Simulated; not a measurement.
# Si_N (−1) in a 54-atom cell of AlN (F-43m), part 2 of 2

Aim: the structure, spin and electronic states of Si_N in AlN (F-43m) with charge −1. The model is a cell of 54 host atoms with 1 N taken out and 1 Si put in.

Plane-wave PAW DFT, r2SCAN; relaxation and single points of a defect supercell at fixed charge in a uniform background.

So far: Starting point; Geometry, r2SCAN.

## (3) Single point on the relaxed structure

Level of this step: plane-wave PAW DFT, r2SCAN; single point of a charged defect supercell on the structure relaxed with r2SCAN; PAW set soft_1.

The relaxed structure is kept and the sampling changed to a 2×2×2 shifted mesh. This run also reports how far each state near the gap is spread.

The sampling is now a 2×2×2 shifted mesh.

qm1.point/input.yaml reads:

```yaml
crystal:
  checkpoint: "../qm1.relax.run"
  host: checkpoint
total_charge: -1
basis:
  ecutwfc: 500
  xc_grid: 2
hamiltonian:
  xc: r2scan
  pseudopotentials: { kind: paw, paw: { folder: soft_1 } }
kpoints:
  mp_grid: { grid: [2, 2, 2], shift: [0.5, 0.5, 0.5] }
scf:
  occupations: { method: fermi_dirac, width: 0.01 }
  max_iter: 80
output:
  forces: true
  eigenvalues: true
  charged_corrections:
    epsilon: 4.64
    static_epsilon: 8.51
    defect_position: [0.416667, 0.416667, 0.416667]
  eigenstates: { localisation: true }
  populations: true
  band_densities: [{ bands: [v1, v1] }, { bands: [c1, c1] }]
  write_density: true
  write_potential: true
  volumetric_format: npy
  elf: true
checkpoint:
  read: "../qm1.relax.run"
  write: "../qm1.point.run"
  compress: false
  write_wavefunctions: false
  write_every: 100000
```

The run is started by

```bash
dft run input.yaml --threads 4 --pin off --max-ram 7536MiB --backend cpu --events-out ev --progress --plain --runs-dir out
```

Numbers of over 12 decimals in the logs are rounded to 6 here.

What it wrote:

```text
[...]
crystal.checkpoint: the structure is that of <dir>, a `relax` run, at its step 6: its result, under r2scan at a charge of -1 e; 54 atoms read, 0 with a starting moment; crystal.structure_sha256 for this input is
[...]
Crystal: 54 atoms, lattice volume = 563.102 Å³
Basis set: ecut = 500 eV, 14331 PW (Γ), exchange–correlation on 144×144×144 points (8 copies of the dense FFT grid, shifted against one another)
Bands: 162, of which v1, the nominal top of the filled ones, is band 108 counted from 1 (107 counted from 0)
Symmetry: 1 space group operations
[...]
k-points: 4 of 8 (time reversal used)
[...]
SCF iter   7: F=-25302.940644 eV  HF=-25302.940644 eV  |F-HF|=4.94e-9  |Δ(HF+E_count)|=   2.01e-8  Δρ=1.49e-6  dr2=1.26e-8  dr2_τ=1.29e-9  ethr=4.63e-11  ⟨swp⟩=17.8  Hψ=5371  notcnv=0
SCF 1 converged in 7 iterations: F = -25302.940644 eV  dr2 = 1.26e-8
[...]
SCF converged after 7 iterations
Free energy (F): -25302.940644 eV
[...]
Internal energy: -25302.940644 eV  (E = F + TS)
E sigma→0 (E₀):  -25302.940644 eV
Fermi energy:    10.165154 eV
[...]
--- Forces (eV/Å), atoms counted from 1 ---
  atom   1  Al     0.05182654     0.03333438     0.04907038
  atom   2  N     -0.01977631    -0.02052003    -0.03061577
  [... 7 atoms left out ...]
  atom  10  N     -0.01107764    -0.03316952    -0.04733964
  [... 1 atom left out ...]
  atom  12  N     -0.06155184    -0.09421289    -0.00722722
  [... 9 atoms left out ...]
  atom  22  N     -0.05764537    -0.01812246    -0.04458721
  [... 3 atoms left out ...]
  atom  26  N     -0.04660129    -0.04347708    -0.01630610
  atom  27  Al     0.01076343     0.00162714     0.00338163
  atom  28  Si    -0.05270682    -0.03753068    -0.05717391
  atom  29  Al     0.07304732     0.07856421     0.01332225
  atom  30  N     -0.03373132    -0.05137353    -0.02162192
  [... 2 atoms left out ...]
  atom  33  Al     0.07277910     0.00970883     0.09117091
  [... 11 atoms left out ...]
  atom  45  Al     0.01645355     0.08099782     0.07948323
  [... 9 atoms left out ...]
  max |Σ_I F_I| component: 4.25e-3 eV/Å
--- Charged-cell corrections in eV (Makov–Payne, q = -1.000 e, ε = 4.640 of the electrons, 8.510 with the ions) ---
[...]
E_corr1          = +0.542727  (monopole, q²α_M/2εL)
  F Makov-Payne    = n/a  (the rows are of the electrons' constant alone; dft place-levels tells what screens the charge)
[...]
--- Band table (eV) ---
[...]
[... further k-points left out ...]
--- Löwdin populations: 54 sites ---
  site symbol       q [e]
     0     Al      1.8945
     1      N      6.0527
  [... 7 atoms left out ...]
     9      N      6.0636
  [... 1 atom left out ...]
    11      N      6.0641
  [... 9 atoms left out ...]
    21      N      6.0636
  [... 3 atoms left out ...]
    25      N      6.0636
    26     Al      2.0943
    27     Si      4.8007
    28     Al      2.0951
    29      N      6.0632
  [... 2 atoms left out ...]
    32     Al      2.0952
  [... 11 atoms left out ...]
    44     Al      2.0952
  [... 9 atoms left out ...]
  spilling = 0.008248 (of n_electrons = 216.000000)
--- Band densities, each state counted as filled ---
  window                                       electrons  max residual (eV)  cut levels
  bands: [v1, v1]                               2.000000             1.1e-9           0
  bands: [c1, c1]                               2.000000             2.3e-4           0
```

Wall time 47 s (4 threads of Arm Neoverse V1, shared host); peak memory 2.5 GiB; 3.1 min of CPU time.

In the SCF lines HF is the Harris–Foulkes energy and dr2 the Hartree energy of the density residual, in eV; the loop may stop once dr2 is under the threshold and the program's other checks hold. Hψ counts applications of the Hamiltonian.

Under r2SCAN at a 2×2×2 shifted mesh the largest force component on this structure is 0.12 eV/Å, so it isn't at rest in these settings.

States next to the filling edge at the first k-point, on the run's own zero (eigenstates.tsv). The participation number counts the atoms that a state is spread over, of 54; bands count from 0.

| spin | band | energy (eV) | occupation | participation | largest share on | share |
| --- | --- | --- | --- | --- | --- | --- |
| both | 102 | 6.464 | 2.00 | 22.2 | N16 | 0.08 |
| both | 103 | 6.623 | 2.00 | 22.7 | N48 | 0.09 |
| both | 104 | 6.624 | 2.00 | 22.7 | N52 | 0.09 |
| both | 105 | 9.037 | 2.00 | 5.7 | Si28 | 0.37 |
| both | 106 | 9.304 | 2.00 | 5.8 | Si28 | 0.36 |
| both | 107 | 9.307 | 2.00 | 5.7 | Si28 | 0.36 |
| both | 108 | 11.552 | 0.00 | 43.6 | Al27 | 0.05 |
| both | 109 | 11.766 | 0.00 | 46.3 | Al33 | 0.05 |
| both | 110 | 11.767 | 0.00 | 46.3 | Al7 | 0.04 |
| both | 111 | 12.197 | 0.00 | 44.7 | Al27 | 0.05 |
| both | 112 | 12.562 | 0.00 | 42.8 | Al33 | 0.05 |

Under r2SCAN at the first k-point of a 2×2×2 shifted mesh, the highest filled state is spread over 6 of 54 atoms, and the lowest empty one, 2.25 eV above it, is spread over 44 of 54 atoms.

Löwdin populations of the atoms near the centre, and their excess over far atoms of the same element, which can also hold differences between inequivalent host sites (the log counts sites from 0):

| atom | distance from the centre (Å) | electrons | excess |
| --- | --- | --- | --- |
| Si28 | 0.01 | 4.801 | - |
| Al27 | 2.15 | 2.094 | 0.194 |
| Al29 | 2.15 | 2.095 | 0.194 |
| Al45 | 2.15 | 2.095 | 0.194 |
| Al33 | 2.15 | 2.095 | 0.194 |
| N10 | 3.17 | 6.064 | 0.010 |
| N22 | 3.17 | 6.064 | 0.010 |
| N12 | 3.17 | 6.064 | 0.010 |

Smooth density of the highest filled band in the ac plane at fractional y = 0.417, through the centre, with atoms of N and Si within 0.45 Å of it.

Ten steps, logarithmic in the rise over the least value, from '0' (0.00 Å⁻³) to '9' (0.16 Å⁻³), each cell a mean:
```
00000000112321000001455421
31000000122211000000123223
54100000233210000000001135
76300000135421000000000136
89522111126631000011000025
57775211246531000000000012
14997311136751000000100000
03676223323543100000000000
01232256764211100000000000
00001468987420000000000000
00002478998642000000000000
01102468999753201221110001
32321357888654421353332112
44552145666567652366553212
34353124555689875246454322
12122113446789986313222211
00001102345789987411100110
00000000134577876411100000
00000000112345654222100000
00000000132123321455310000
00000000145420002688510000
00000000025631002589531000
00000000125421001245885310
00000000124531000003786420
```
Columns run along a (9.3 Å), rows up along c (9.3 Å). Atoms in or near the plane, at fractional coordinates: N at (0.08, 0.08), N at (0.08, 0.42), N at (0.07, 0.76), N at (0.42, 0.07), Si at (0.42, 0.42), N at (0.42, 0.76), N at (0.76, 0.07), N at (0.76, 0.42), N at (0.75, 0.75).

Smooth density of the lowest empty band in the ac plane at fractional y = 0.417, through the centre, with atoms of N and Si within 0.45 Å of it.

Values in units of 1e-2 Å⁻³, 13 rows by 16 columns, each cell a mean:
```
0.3 0.2 0.1 0.3 0.3 0.2 0.1 0.1 0.1 0.4 0.5 0.3 0.1 0.1 0.1 0.2
0.1 0.1 0.2 0.4 0.2 0.1 0.1 0.0 0.1 0.2 0.2 0.1 0.1 0.1 0.1 0.1
0.2 0.5 0.2 0.3 0.2 0.2 0.8 0.3 0.1 0.1 0.2 0.6 0.8 0.2 0.1 0.1
0.2 0.8 0.7 0.2 0.2 0.2 1.1 0.6 0.1 0.3 0.2 0.6 1.0 0.3 0.1 0.2
0.4 0.1 0.2 0.2 0.2 0.2 0.1 0.1 0.2 0.5 0.6 0.2 0.2 0.2 0.2 0.5
0.4 0.2 0.1 0.1 0.1 0.2 0.1 0.1 0.1 0.3 0.4 0.3 0.1 0.1 0.2 0.4
0.2 0.2 0.1 0.1 0.1 0.2 0.2 0.2 0.1 0.1 0.1 0.3 0.2 0.1 0.1 0.1
0.4 1.2 0.7 0.1 0.1 0.2 0.1 0.1 0.2 0.1 0.1 1.0 1.0 0.3 0.0 0.1
0.1 0.3 0.3 0.2 0.2 0.3 0.2 0.2 0.2 0.2 0.2 0.2 0.3 0.2 0.1 0.2
0.2 0.2 0.2 0.3 0.2 0.2 0.1 0.1 0.1 0.1 0.2 0.2 0.2 0.2 0.3 0.3
0.4 0.3 0.2 0.4 0.2 0.2 0.3 0.1 0.1 0.1 0.2 0.3 0.2 0.3 0.3 0.2
0.8 1.5 0.5 0.2 0.2 0.3 1.3 0.5 0.1 0.2 0.1 0.8 0.8 0.1 0.2 0.1
0.6 1.1 0.6 0.3 0.2 0.1 0.4 0.3 0.2 0.4 0.4 0.2 0.3 0.2 0.1 0.3
```
Columns run along a (9.3 Å), rows up along c (9.3 Å). Atoms in or near the plane, at fractional coordinates: N at (0.08, 0.08), N at (0.08, 0.42), N at (0.07, 0.76), N at (0.42, 0.07), Si at (0.42, 0.42), N at (0.42, 0.76), N at (0.76, 0.07), N at (0.76, 0.42), N at (0.75, 0.75).

Electrostatic potential energy in the ac plane at fractional y = 0.417, through the centre, with atoms of N and Si within 0.45 Å of it. With pseudopotentials it is smooth inside the atoms' cores, unlike the true potential.

Ten even steps from '0' (-40 eV) to '9' (12 eV), each cell a mean:
```
67899876668999866668999766
67899987667999986668999976
78899998878999998778999998
76899999876899999878999999
41279999841379999732699999
50038888840038989720169989
74127876773127877851048777
77768866678768766677568766
67899986678999866678999766
67899998788999976668999976
77899999888999998778999998
77899999755799999877999999
42489999634469999842589999
40038999736647999830058999
73027888854635888862037877
77557877786435887777558766
67899866678878886668999766
67899976678999997667899876
77899998778999999877899998
87899999888999999988999999
52379999853699999843699999
60027989830059989830069989
84015877761027877861037777
77657866676447766676447766
```
Columns run along a (9.3 Å; values clipped at the 3rd and 97th percentile), rows up along c (9.3 Å). Atoms in or near the plane, at fractional coordinates: N at (0.08, 0.08), N at (0.08, 0.42), N at (0.07, 0.76), N at (0.42, 0.07), Si at (0.42, 0.42), N at (0.42, 0.76), N at (0.76, 0.07), N at (0.76, 0.42), N at (0.75, 0.75).

From the caveats of place-levels on the r2SCAN run of this state at a 2×2×2 shifted mesh, each cut to its opening words:

- charge −1: its alignment with the host at atomic sites is doubtful: the mean over the far sites moves by +0.3008 eV from their farther parts to their nearer, more than [...]

## (4) What came out

| Item | Value |
| --- | --- |
| charge | −1 |
| total moment | none, the run has no spin polarisation |
| energy gained in the first finished relaxation of this state as set up | 7.54 eV, from the randomly displaced start |
| largest displacement from the ideal sites | 0.26 Å |
| neighbours of Si28 | Al 2.15, Al 2.15, Al 2.15, Al 2.15, N 3.16, N 3.17, N 3.17, N 3.17, N 3.17, N 3.17, N 3.17, N 3.17, N 3.17, N 3.18 Å |
| correction by place-levels, image charge and alignment (r2SCAN) | 0.12 eV |
| move of Si28 off its site | 0.01 Å |
| highest filled state at the first k-point | spread over 6 of 54 atoms |
| lowest empty state at the first k-point | 2.25 eV above it, spread over 44 of 54 atoms |

What this shows: At charge −1 the cell relaxes by 7.54 eV from its start (a figure that depends in part on that start) in its first finished relaxation; after the last one (r2SCAN) atoms stand up to 0.26 Å from the ideal sites; at the first k-point the highest filled state is spread over 6 of 54 atoms and the lowest empty one lies 2.25 eV above it. place-levels (r2SCAN) holds charge −1 at 0 μB, and puts (0/−1) at 2.69 eV above the valence top, with a gap of 3.92 eV. The energy fell by 7.538 eV from the randomly displaced start; against the sites as typed, Al33 ends farthest off, by 0.26 Å, once the mean shift is taken out. Against a neutral run at the same places, place-levels reads the difference in charge as narrow (1.19 Å where it is widest against the cell, wide from 1.31 Å); the carrier so read can be that of either run. Limits: r2SCAN makes the gap too small and tends to spread out bound carriers; force components of up to 0.12 eV/Å remain in a run at the final settings.

[Logs are printed without paths, hosts, clocks, repeated set-up lines and the standing remarks that a program may print on its own settings, such as how far it seeks lower states.]

[Hosts, paths, dates, database ids (printed as entryN), source tags and the programs' standing remarks are cut or masked in the printed files.]

[A defect's name tells the site on which it was built; relaxed atoms can leave that site.]

[For some hosts the program warned that the k-mesh of the response run may be too coarse for force constants and the static dielectric constant; such warnings are not shown here.]
